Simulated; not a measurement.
# Magnetic state of SrTiO3 (Tausonite) from several starts

Aim: find out whether SrTiO3 (Tausonite) carries moments, and which collinear order costs least.

Program: an electronic-structure code. Level of theory: PBE with U = 3 eV on Ti d; plane-wave spin-polarised DFT, collinear, PAW, self-consistent single point; PAW set soft_1. Results are calculated unless marked as measured.

**1. Set-up**

The structure is cubic, space group Pm-3m (No. 221). The conventional cell has a = 3.905 Å, b = 3.905 Å, c = 3.905 Å, α = 90.00°, β = 90.00°, γ = 90.00°. Nearest to Sr lie 12 O at 2.76 Å. Nearest to Ti lie 6 O at 1.95 Å. Nearest to O lie 2 Ti at 1.95 Å and 4 Sr at 2.76 Å. Farther neighbours and most contacts between anions are not listed.

**2. Start 1: ferro +**

The first start has every moment pointing the same way.

File input.yaml:

```yaml
crystal:
  lattice:
    - [3.90528, 0.0, 0.0]
    - [0.0, 3.90528, 0.0]
    - [0.0, 0.0, 3.90528]
  atoms:
    - { symbol: Sr, position: [0.5, 0.5, 0.5] }
    - { symbol: Ti, position: [0.0, 0.0, 0.0], spin: 1.0 }
    - { symbol: O, position: [0.5, 0.0, 0.0] }
    - { symbol: O, position: [0.0, 0.5, 0.0] }
    - { symbol: O, position: [0.0, 0.0, 0.5] }
magnetization:
  spin_polarized: true
kpoints:
  mp_grid: { grid: [6, 6, 6] }
hamiltonian:
  xc: pbe
  hubbard:
    sites: [{ species: Ti, l: d, u_eff: 3.0 }]
    projectors: ortho-atomic
  pseudopotentials: { kind: paw, paw: { folder: soft_1 } }
scf:
  occupations: { method: fermi_dirac, width: 0.05 }
checkpoint:
  write: ground.run
  compress: false
  write_wavefunctions: false
  write_every: 100000
output:
  write_density: true
  write_potential: true
  elf: true
  volumetric_format: npy
```

Started as:

```console
$ dft run input.yaml --threads 4 --pin off --max-ram 8192MiB --backend cpu --events-out ev --progress --plain --runs-dir out
```

Numbers of over 12 decimals in the logs are rounded to 6 here.

The program printed:

```text
Engine: dft, x86_64-unknown-linux-gnu
Pseudopotentials: kind: paw
Pseudopotential: Sr, paw, valence charge 10, recommended cutoff 420 eV (normal), soft_1/Sr.paw
Pseudopotential: Ti, paw, valence charge 12, recommended cutoff 420 eV (normal), soft_1/Ti.paw
Pseudopotential: O, paw, valence charge 6, recommended cutoff 420 eV (normal), soft_1/O.paw
Functional definition: PBE
  parameter kappa = 0.804
  parameter beta = 0.066725
  exchange = pbe_x(kappa = kappa, mu = beta*pi^2/3)
  correlation = pbe_c(beta = beta)
Crystal: 5 atoms, lattice volume = 59.560 Å³
Basis set: ecut = 420 eV, 1189 PW (Γ)
Bands: 26, of which v1, the nominal top of the filled ones, is band 20 counted from 1 (19 counted from 0)
Symmetry: 48 space group operations
Space group: Pm-3m (ITA 221), of the structure as read, at distance tolerance 3.9e-5 Å
Magnetic group: BNS 221.92 (UNI 1594), of the structure as read, at distance tolerance 3.9e-5 Å
k-points: 20 of 216
Non-local potential: Sr, projectors of the file, l = 0: 3, l = 1: 2, l = 2: 2
Non-local potential: Ti, projectors of the file, l = 0: 3, l = 1: 2, l = 2: 3, l = 3: 1
Non-local potential: O, projectors of the file, l = 0: 2, l = 1: 2, l = 2: 1
PAW form: soft (Blöchl's): semilocal exchange-correlation on the pseudo side does not see the compensation charge
PAW one-centre angular grid: Sr, 110 points (default); XC on 64 Gauss nodes
PAW one-centre angular grid: Ti, 590 points (default); XC on 64 Gauss nodes
PAW one-centre angular grid: O, 110 points (default); XC on 64 Gauss nodes
Initial density: superposition of atomic densities (chi_scale 0.1, normalization cell, long waves kept (reshape's long-wave potential 0.00 eV rms))
Starting moments: Σ|m| = 1 μB on 1 of 5 sites
Initial wavefunctions: pseudopotential atomic-orbital guess
Functional: x = pbe(κ = 0.804, μ = 0.219515), c = pbe(β = 0.066725)
SCF iter   1: F=—  HF=-7751.894271 eV  |F-HF|=—  |Δ(HF+E_count)|=         —  Δρ=5.32e-2 (↑5.32e-2 ↓3.15e-2)  dr2=2.35e0  dr2_m=5.79e-1  M=0.000 μB ∫|m|=0.324 μB  β_m=0.30  ethr=3.10e-3  ⟨swp⟩=7.8  Hψ=5385  notcnv=0
preconditioner: auto → Resta (q_TF=auto, 2.553 Å⁻¹)  ε∞=4.7  [insulator: Δε(μ)=2.458 eV  Ē_g=13.620 eV  σ=0.050 eV  W_gap=1.00  n_scr=18 (ndim 8)  ℏωp=26.4 eV  f_vac=0.000  D(μ)=0.00/eV (n_scr^D=0)  ε∞_Penn≈4.7]
spin=Collinear: Resta preconditioning applied to the charge; magnetization (m = ρ↑ − ρ↓) channel mixes plain (no charge-response kernel on spin).
SCF iter   2: F=—  HF=-7751.773133 eV  |F-HF|=—  |Δ(HF+E_count)|=   1.21e-1  Δρ=3.41e-2 (↑3.41e-2 ↓2.51e-2)  dr2=8.76e-1  dr2_m=2.92e-1  M=0.000 μB ∫|m|=0.303 μB  β_m=0.30  ethr=3.10e-3  ⟨swp⟩=2.1  Hψ=1541  notcnv=0  defer=66
SCF iter   3: F=—  HF=-7751.749064 eV  |F-HF|=—  |Δ(HF+E_count)|=   2.41e-2  Δρ=2.06e-2 (↑1.71e-2 ↓2.06e-2)  dr2=1.57e-1  dr2_m=1.49e-1  M=0.000 μB ∫|m|=0.279 μB  β_m=0.30  ethr=2.19e-3  ⟨swp⟩=2.8  Hψ=2000  notcnv=0  defer=70
SCF iter   4: F=—  HF=-7751.795114 eV  |F-HF|=—  |Δ(HF+E_count)|=   4.60e-2  Δρ=1.36e-2 (↑1.26e-2 ↓1.36e-2)  dr2=2.65e-2  dr2_m=8.57e-2  M=0.000 μB ∫|m|=0.224 μB  β_m=0.30  ethr=3.93e-4  ⟨swp⟩=2.4  Hψ=1891  notcnv=0  defer=69
SCF iter   5: F=—  HF=-7751.829962 eV  |F-HF|=—  |Δ(HF+E_count)|=   3.48e-2  Δρ=1.14e-2 (↑7.91e-3 ↓1.14e-2)  dr2=1.71e-2  dr2_m=4.80e-2  M=0.000 μB ∫|m|=0.189 μB  β_m=0.30  ethr=6.62e-5  ⟨swp⟩=2.2  Hψ=1817  notcnv=0  defer=69
SCF iter   6: F=—  HF=-7751.844798 eV  |F-HF|=—  |Δ(HF+E_count)|=   1.48e-2  Δρ=7.88e-3 (↑7.88e-3 ↓6.74e-3)  dr2=1.14e-3  dr2_m=2.89e-2  M=0.000 μB ∫|m|=0.150 μB  β_m=0.30  ethr=4.28e-5  ⟨swp⟩=2.5  Hψ=1896  notcnv=0  defer=68
SCF iter   7: F=—  HF=-7751.853950 eV  |F-HF|=—  |Δ(HF+E_count)|=   9.15e-3  Δρ=6.08e-3 (↑5.06e-3 ↓6.08e-3)  dr2=9.65e-4  dr2_m=1.69e-2  M=0.000 μB ∫|m|=0.125 μB  β_m=0.30  ethr=2.86e-6  ⟨swp⟩=2.1  Hψ=1984  notcnv=0  defer=68
Mixer restart at iter 7: flushing history
spin-set hold released at iteration 7 (site moments contracting): the magnetisation degrees of freedom join the quasi-Newton model from the next iteration; the mixer history was flushed
SCF iter   8: F=—  HF=-7751.858968 eV  |F-HF|=—  |Δ(HF+E_count)|=   5.02e-3  Δρ=4.49e-3 (↑4.18e-3 ↓4.49e-3)  dr2=1.53e-4  dr2_m=1.02e-2  M=0.000 μB ∫|m|=0.103 μB  β_m=0.65  ethr=2.41e-6  ⟨swp⟩=2.0  Hψ=1350  notcnv=0  defer=68
SCF iter   9: F=—  HF=-7751.867312 eV  |F-HF|=—  |Δ(HF+E_count)|=   8.34e-3  Δρ=1.69e-3 (↑2.69e-4 ↓1.69e-3)  dr2=1.90e-3  dr2_m=3.21e-4  M=0.000 μB ∫|m|=0.024 μB  β_m=0.58  ethr=3.82e-7  ⟨swp⟩=2.9  Hψ=2053  notcnv=0  defer=68
SCF iter  10: F=—  HF=-7751.867112 eV  |F-HF|=—  |Δ(HF+E_count)|=   1.99e-4  Δρ=6.02e-4 (↑6.02e-4 ↓4.28e-4)  dr2=3.30e-5  dr2_m=1.41e-4  M=0.000 μB ∫|m|=0.014 μB  β_m=0.79  ethr=3.82e-7  ⟨swp⟩=2.4  Hψ=1998  notcnv=0  defer=68
SCF iter  11: F=—  HF=-7751.867202 eV  |F-HF|=—  |Δ(HF+E_count)|=   8.97e-5  Δρ=1.36e-4 (↑9.41e-5 ↓1.36e-4)  dr2=1.68e-6  dr2_m=6.83e-6  M=0.000 μB ∫|m|=0.003 μB  β_m=0.88  ethr=8.24e-8  ⟨swp⟩=2.1  Hψ=1698  notcnv=0  defer=68
SCF iter  12: F=—  HF=-7751.867207 eV  |F-HF|=—  |Δ(HF+E_count)|=   4.49e-6  Δρ=2.18e-5 (↑2.18e-5 ↓1.13e-5)  dr2=2.90e-7  dr2_m=6.31e-8  M=0.000 μB ∫|m|=0.000 μB  β_m=0.79  ethr=4.21e-9  ⟨swp⟩=2.5  Hψ=1878  notcnv=0  defer=68
iter 13 did not close the SCF: its close was put off for a magnetic moment that had not settled (scf_convergence_deferred on its scf_iter line)
SCF iter  13: F=-7751.867206 eV  HF=-7751.867206 eV  |F-HF|=1.06e-9  |Δ(HF+E_count)|=   5.85e-8  Δρ=4.34e-6 (↑2.84e-6 ↓4.34e-6)  dr2=1.01e-8  dr2_m=4.85e-9  M=-0.000 μB ∫|m|=0.000 μB  β_m=0.89  ethr=2.50e-10  ⟨swp⟩=9.8  Hψ=3716  notcnv=0
iter 14 did not close the SCF: its close was put off for a magnetic moment that had not settled (scf_convergence_deferred on its scf_iter line)
SCF iter  14: F=-7751.867206 eV  HF=-7751.867206 eV  |F-HF|=5.82e-11  |Δ(HF+E_count)|=   6.20e-9  Δρ=3.60e-7 (↑3.60e-7 ↓3.00e-7)  dr2=4.73e-11  dr2_m=4.61e-11  M=-0.000 μB ∫|m|=0.000 μB  β_m=0.95  ethr=2.52e-11  ⟨swp⟩=1.0  Hψ=2823  notcnv=0
SCF iter  15: F=-7751.867206 eV  HF=-7751.867206 eV  |F-HF|=9.09e-12  |Δ(HF+E_count)|=  1.00e-10  Δρ=8.49e-8 (↑8.49e-8 ↓8.11e-8)  dr2=1.36e-11  dr2_m=6.50e-13  M=0.000 μB ∫|m|=0.000 μB  ethr=1.00e-12  ⟨swp⟩=1.2  Hψ=2541  notcnv=0
SCF 1 converged in 15 iterations: F = -7751.867206 eV  dr2 = 1.36e-11
  greatest PAW one-centre occupation: 0.999 electrons in one spin orbital (limit 2), on the Ti atom at site 1 (counted from 0), in its partial waves of l = 0
WARN: the starting moments were not kept: the SCF closed with an absolute magnetisation of 5.6e-7 μB, where they sum to 1 μB in size (1 site). That is at most 0.1 of that sum. Measured as dr2_m measures the in/out step, that magnetisation stands 7.1e-14 eV from none, at or under the dr2_threshold of 1.0e-7 eV: it is no larger than a step whose dr2_m would equal this threshold. The system may hold no moment; this SCF  [...]
SCF converged after 15 iterations
Magnetization: 0.0000 μB (20.0000 up, 20.0000 down)
Absolute magnetization: 0.0000 μB (∫|ρ↑−ρ↓|, with the PAW one-centre terms)
Spin contamination: 0.0000 ħ² per cell (⟨S²⟩ above its minimum at these occupations)
Per-site moments (μB) at R_I (Å): [(4.332199578664289e-8, 1.139098), (-6.367190157672745e-8, 0.805464), (1.595735675870243e-8, 0.805464), (1.5957356940310323e-8, 0.805464), (1.595735682962576e-8, 0.805464)]
Free energy (F): -7751.867206 eV
Harris-Foulkes:  -7751.867206 eV  (|F-HF|=9.09e-12)
Internal energy: -7751.867206 eV  (E = F + TS)
E sigma→0 (E₀):  -7751.867206 eV
Fermi energy:    11.219775 eV
--- Per-component energies (eV) ---
  E_band       = -207.624670
  E_kinetic    = 1022.100244
  E_local      = -2451.419700  (includes V_loc(G=0)·N_el)
  E_nonlocal   = 446.105622
  E_hartree    = 848.223883
  E_xc         = -510.765576
  E_vxc        = -581.160647  (∫ρ·V_xc dr)
  E_hubbard    = 2.570803  (on-site DFT+U / exact-exchange correction)
  E_vhub       = 1.763482  (the Hubbard potential's part of the band-sum identity)
  E_paw        = -4217.589795  (= ΣΔE_a)
  E_vpaw       = -341.463800  (= ΣTr[D̂ρ^β])
  E_aug_tail   = 0.002254  (compensation charges beyond the density's cutoff)
  E_ewald      = -2891.094941
  E_smearing   = -0.000000  (= −TS)
  E_closure    = 0.000000  (closes the sum)
  Σ components = -7751.867206   (vs F -7751.867206, Δ=0.00e0)
--- Band table (eV; the first three rows and the last of 40) ---
  k-point 0 ↑: bands = [... 16 lower, 8.9100, 9.7039, 9.7039, 9.7039, 12.3326, 12.3326, 12.3326, 14.2454, ... 2 higher]
  k-point 1 ↑: bands = [... 16 lower, 8.6804, 8.9588, 9.5618, 9.5618, 12.3697, 12.8361, 12.8361, 14.2613, ... 2 higher]
  k-point 2 ↑: bands = [... 16 lower, 8.0921, 8.2788, 9.3853, 9.3853, 12.4467, 13.6863, 13.6863, 14.2802, ... 2 higher]
  k-point 19 ↓: bands = [... 16 lower, 6.4874, 10.0906, 10.0906, 10.0906, 14.6634, 14.6634, 14.6634, 17.0015, ... 2 higher]
Occupation matrices written to <dir>
```

Wall time 2.2 s (4 threads of Intel Xeon 6975P-C (Granite Rapids), shared host); peak memory 0.41 GiB.

The site moment vanishes on all atoms.

The run ends non-magnetic by the rule used here (no moment over 0.15 μB; the largest is 0.000).

Valence density in the ac plane at fractional y = 0.000, with atoms of Ti and O within 0.2 Å of it. It is the smooth field of the valence electrons, not physical close to the nuclei.

Ten even steps from '0' (0 e/Å³) to '9' (11 e/Å³), each cell a mean:
```
86200245310036
42100122100013
10000000000000
00000000000000
11000000000001
43100000000013
74100000000025
53100000000024
21000000000012
00000000000000
00000000000000
21000011100012
75100134310026
97200257410148
```
Columns run along a (3.9 Å), rows up along c (3.9 Å). Atoms in or near the plane, at fractional coordinates: Ti at (0.00, 0.00), O at (0.50, 0.00), O at (0.00, 0.50).

ELF in the ac plane at fractional y = 0.000, with atoms of Ti and O within 0.2 Å of it. It is the smooth field of the valence electrons, not physical close to the nuclei.

Ten even steps from '0' (0.02) to '9' (0.80), each cell a mean:
```
89726986894389
98415999983158
43103789862013
44311255421234
99841011102689
79973000014898
47984000015996
68983000015898
99962000002799
66421234311356
32102688741012
86314999983147
89626987994389
78836964794498
```
Columns run along a (3.9 Å), rows up along c (3.9 Å). Atoms in or near the plane, at fractional coordinates: Ti at (0.00, 0.00), O at (0.50, 0.00), O at (0.00, 0.50).

**3. Start 2: antiferro q=(0,0,1/2) +−**

Wavevectors q are in fractions of the reciprocal vectors of the first cell as typed.

Now an order with opposed moments, at the same cutoff and smearing.

The cell is doubled to 10 atoms to hold this order.

input.yaml, the sections that differ from step 2:

```yaml
crystal:
  lattice:
    - [3.90528, 0.0, 0.0]
    - [0.0, 3.90528, 0.0]
    - [0.0, 0.0, 7.81056]
  atoms:
    - { symbol: Sr, position: [0.5, 0.5, 0.25] }
    - { symbol: Sr, position: [0.5, 0.5, 0.75] }
    - { symbol: Ti, position: [0.0, 0.0, 0.0], spin: 1.0 }
    - { symbol: Ti, position: [0.0, 0.0, 0.5], spin: -1.0 }
    - { symbol: O, position: [0.5, 0.0, 0.0] }
    - { symbol: O, position: [0.5, 0.0, 0.5] }
    - { symbol: O, position: [0.0, 0.5, 0.0] }
    - { symbol: O, position: [0.0, 0.5, 0.5] }
    - { symbol: O, position: [0.0, 0.0, 0.25] }
    - { symbol: O, position: [0.0, 0.0, 0.75] }
kpoints:
  mp_grid: { grid: [6, 6, 3] }
# magnetization, hamiltonian, scf, checkpoint: as in step 2
# output: removed
```

The program printed:

```text
[...]
Crystal: 10 atoms, lattice volume = 119.121 Å³
Basis set: ecut = 420 eV, 2355 PW (Γ)
Bands: 51, of which v1, the nominal top of the filled ones, is band 40 counted from 1 (39 counted from 0)
Symmetry: 16 space group operations
[...]
k-points: 20 of 108
[...]
Starting moments: Σ|m| = 2 μB on 2 of 10 sites
Starting magnetic order: antiferromagnet; a translation exchanges its spin sublattices: spin-degenerate at every k-point
[...]
SCF iter   1: F=—  HF=-15503.795533 eV  |F-HF|=—  |Δ(HF+E_count)|=         —  Δρ=4.33e-2 (↑4.33e-2 ↓4.33e-2)  dr2=4.67e0  dr2_m=1.12e0  M=0.000 μB ∫|m|=0.583 μB  β_m=0.30  ethr=3.10e-3  ⟨swp⟩=9.0  Hψ=4727  notcnv=0  defer=1
[...]
SCF iter  16: F=-15503.734413 eV  HF=-15503.734413 eV  |F-HF|=0.00e0  |Δ(HF+E_count)|=  3.31e-10  Δρ=6.29e-8 (↑6.29e-8 ↓6.29e-8)  dr2=9.97e-12  dr2_m=1.99e-12  M=0.000 μB ∫|m|=0.000 μB  ethr=1.00e-12  ⟨swp⟩=1.1  Hψ=2588  notcnv=0
SCF 1 converged in 16 iterations: F = -15503.734413 eV  dr2 = 9.97e-12
[...]
SCF converged after 16 iterations
Magnetization: 0.0000 μB (40.0000 up, 40.0000 down)
Absolute magnetization: 0.0000 μB (∫|ρ↑−ρ↓|, with the PAW one-centre terms)
[...]
Per-site moments (μB) at R_I (Å): [(-4.801588684902716e-16, 1.139098), (4.801588605317054e-16, 1.139098), (-2.18891666332131e-7, 0.805464), (2.1889166633213105e-7, 0.805464), (1.7614754605480936e-8, 0.805464), (-1.7614754605480936e-8, 0.805464), (1.761475461432117e-8, 0.805464), (-1.7614754614321177e-8, 0.805464), (3.924200135608447e-16, 0.805464), (-3.924200331814502e-16, 0.805464)]
Free energy (F): -15503.734413 eV
[...]
Internal energy: -15503.734413 eV  (E = F + TS)
E sigma→0 (E₀):  -15503.734413 eV
Fermi energy:    11.219774 eV
[...]
--- Band table (eV; the first three rows and the last of 40) ---
  k-point 0 ↑: bands = [... 36 lower, 9.3169, 9.7039, 9.7039, 9.7039, 12.3326, 12.3326, 12.3326, 12.4866, ... 7 higher]
  k-point 1 ↑: bands = [... 36 lower, 9.3853, 9.3853, 9.5618, 9.5618, 12.3697, 12.4467, 12.8361, 12.8361, ... 7 higher]
  k-point 2 ↑: bands = [... 36 lower, 9.0038, 9.0082, 9.5618, 9.5618, 12.3697, 12.8361, 12.8361, 12.9333, ... 7 higher]
  k-point 19 ↓: bands = [... 36 lower, 9.7650, 9.7650, 10.0237, 10.0679, 14.1921, 14.1921, 14.4719, 14.4719, ... 7 higher]
Occupation matrices written to <dir>
```

Wall time 6.3 s (4 threads); peak memory 0.7 GiB; 22 s of CPU time.

The site moment vanishes on all atoms.

The run ends non-magnetic by the rule used here (no moment over 0.15 μB; the largest is 0.000).

**4. Order 3, typed as antiferro q=(1/2,1/2,1/2) +−**

A self-consistent run from these starting moments shows which magnetic state they lead to.

The cell is doubled to 10 atoms to hold this order.

This run holds the same structure in another cell (a 3.905 → 7.811 Å, b 3.905 → 5.523 Å, c 7.811 → 5.523 Å, α 90.0 → 60.0°, β 90.0 → 45.0°, γ 90.0 → 45.0°).

input.yaml, the sections that differ from step 3:

```yaml
crystal:
  lattice:
    - [7.81056, 0.0, 0.0]
    - [3.90528, 3.90528, 0.0]
    - [3.90528, 0.0, 3.90528]
  atoms:
    - { symbol: Sr, position: [0.75, 0.5, 0.5] }
    - { symbol: Sr, position: [0.25, 0.5, 0.5] }
    - { symbol: Ti, position: [0.0, 0.0, 0.0], spin: 1.0 }
    - { symbol: Ti, position: [0.5, 0.0, 0.0], spin: -1.0 }
    - { symbol: O, position: [0.25, 0.0, 0.0] }
    - { symbol: O, position: [0.75, 0.0, 0.0] }
    - { symbol: O, position: [0.75, 0.5, 0.0] }
    - { symbol: O, position: [0.25, 0.5, 0.0] }
    - { symbol: O, position: [0.75, 0.0, 0.5] }
    - { symbol: O, position: [0.25, 0.0, 0.5] }
kpoints:
  mp_grid: { grid: [3, 6, 6] }
# magnetization, hamiltonian, scf, checkpoint: as in step 3
```

The program printed:

```text
[...]
Crystal: 10 atoms, lattice volume = 119.121 Å³
Basis set: ecut = 420 eV, 2277 PW (Γ)
Bands: 51, of which v1, the nominal top of the filled ones, is band 40 counted from 1 (39 counted from 0)
[... 1 set-up line left out ...]
[...]
k-points: 10 of 108
[...]
Starting moments: Σ|m| = 2 μB on 2 of 10 sites
[...]
k-point 1 ↑: bands = [... 36 lower, 9.5616, 9.7651, 9.7651, 10.0679, 12.3693, 12.8357, 12.8357, 14.2624, ... 7 higher]
  k-point 2 ↑: bands = [... 36 lower, 9.0248, 9.3851, 9.3851, 10.0237, 12.4462, 13.6859, 13.6859, 14.1917, ... 7 higher]
  k-point 9 ↓: bands = [... 36 lower, 9.0452, 9.0586, 9.1894, 9.6455, 13.1997, 13.7667, 13.7692, 13.7989, ... 7 higher]
Occupation matrices written to <dir>
[key lines of the parts left out:]
SCF converged after 14 iterations
Magnetization: 0.0000 μB (40.0000 up, 40.0000 down)
Free energy (F): -15503.735602 eV
Fermi energy:    11.219592 eV
```

It took 3.5 s on 4 threads; peak memory 0.61 GiB; 11 s of CPU time.

The site moment vanishes on all atoms.

The run ends non-magnetic by the rule used here (no moment over 0.15 μB; the largest is 0.000), 0.119 meV an atom below the first run in free energy.

**5. Start 4: antiferro q=(0,1/2,1/2) +−**

A self-consistent run from these starting moments shows which magnetic state they lead to.

This order needs a doubled cell of 10 atoms.

This run holds the same structure in another cell (a 7.811 → 3.905 Å, b 5.523 → 7.811 Å, α 60.0 → 45.0°, β 45.0 → 90.0°, γ 45.0 → 90.0°).

input.yaml, the sections that differ from step 4:

```yaml
crystal:
  lattice:
    - [3.90528, 0.0, 0.0]
    - [0.0, 7.81056, 0.0]
    - [0.0, 3.90528, 3.90528]
  atoms:
    - { symbol: Sr, position: [0.5, 0.0, 0.5] }
    - { symbol: Sr, position: [0.5, 0.5, 0.5] }
    - { symbol: Ti, position: [0.0, 0.0, 0.0], spin: 1.0 }
    - { symbol: Ti, position: [0.0, 0.5, 0.0], spin: -1.0 }
    - { symbol: O, position: [0.5, 0.0, 0.0] }
    - { symbol: O, position: [0.5, 0.5, 0.0] }
    - { symbol: O, position: [0.0, 0.25, 0.0] }
    - { symbol: O, position: [0.0, 0.75, 0.0] }
    - { symbol: O, position: [0.0, 0.75, 0.5] }
    - { symbol: O, position: [0.0, 0.25, 0.5] }
kpoints:
  mp_grid: { grid: [6, 3, 6] }
# magnetization, hamiltonian, scf, checkpoint: as in step 4
```

The program printed:

```text
[...]
Crystal: 10 atoms, lattice volume = 119.121 Å³
Basis set: ecut = 420 eV, 2369 PW (Γ)
Bands: 51, of which v1, the nominal top of the filled ones, is band 40 counted from 1 (39 counted from 0)
[... 1 set-up line left out ...]
[...]
k-points: 24 of 108
[...]
Starting moments: Σ|m| = 2 μB on 2 of 10 sites
[...]
k-point 1 ↑: bands = [... 36 lower, 8.9588, 9.5616, 9.5617, 9.7676, 12.3695, 12.8358, 12.8358, 13.7148, ... 7 higher]
  k-point 2 ↑: bands = [... 36 lower, 9.0038, 9.0083, 9.3851, 9.3853, 12.4464, 12.9331, 13.6860, 13.6860, ... 7 higher]
  k-point 23 ↓: bands = [... 36 lower, 8.9918, 8.9918, 9.7813, 9.7813, 13.8627, 13.8627, 14.1686, 14.1686, ... 7 higher]
Occupation matrices written to <dir>
[key lines of the parts left out:]
SCF converged after 16 iterations
Magnetization: 0.0000 μB (40.0000 up, 40.0000 down)
Free energy (F): -15503.735196 eV
Fermi energy:    11.219651 eV
```

Run time: 6.6 s. Hardware: 4 threads; peak memory 0.76 GiB.

The run ends non-magnetic by the rule used here (no moment over 0.15 μB; the largest is 0.000), 0.0783 meV an atom below the first run in free energy.

**6. Summary of results**

```json
{
 "lowest state found": "non-magnetic",
 "starts that kept a moment": "0 of 4"
}
```

In words: None of the 4 starts keeps a moment, so these runs find no magnetism at this level; orders in larger cells may still exist. The runs' energies spread over 0.12 meV an atom.

Caveats: Only the starts of this study were tried, which is no proof of the ground state: further patterns and wavevectors are not in the ranking. The cell is a database entry; whether it is the phase that this substance takes at low temperature was not checked, so the results belong to this structure alone.

[Logs and program files are shortened in this print: banners, set-up blocks, solver, clock and traceback lines can be left out without a mark of their own.]

[Logs are printed without paths, hosts, clocks, repeated set-up lines and the standing remarks that a program may print on its own settings, such as how far it seeks lower states.]

[Hosts, paths, dates, database ids (printed as entryN), source tags and the programs' standing remarks are cut or masked in the printed files.]

[Where a cell is said to come from a database of computed structures, the database is the Materials Project.]
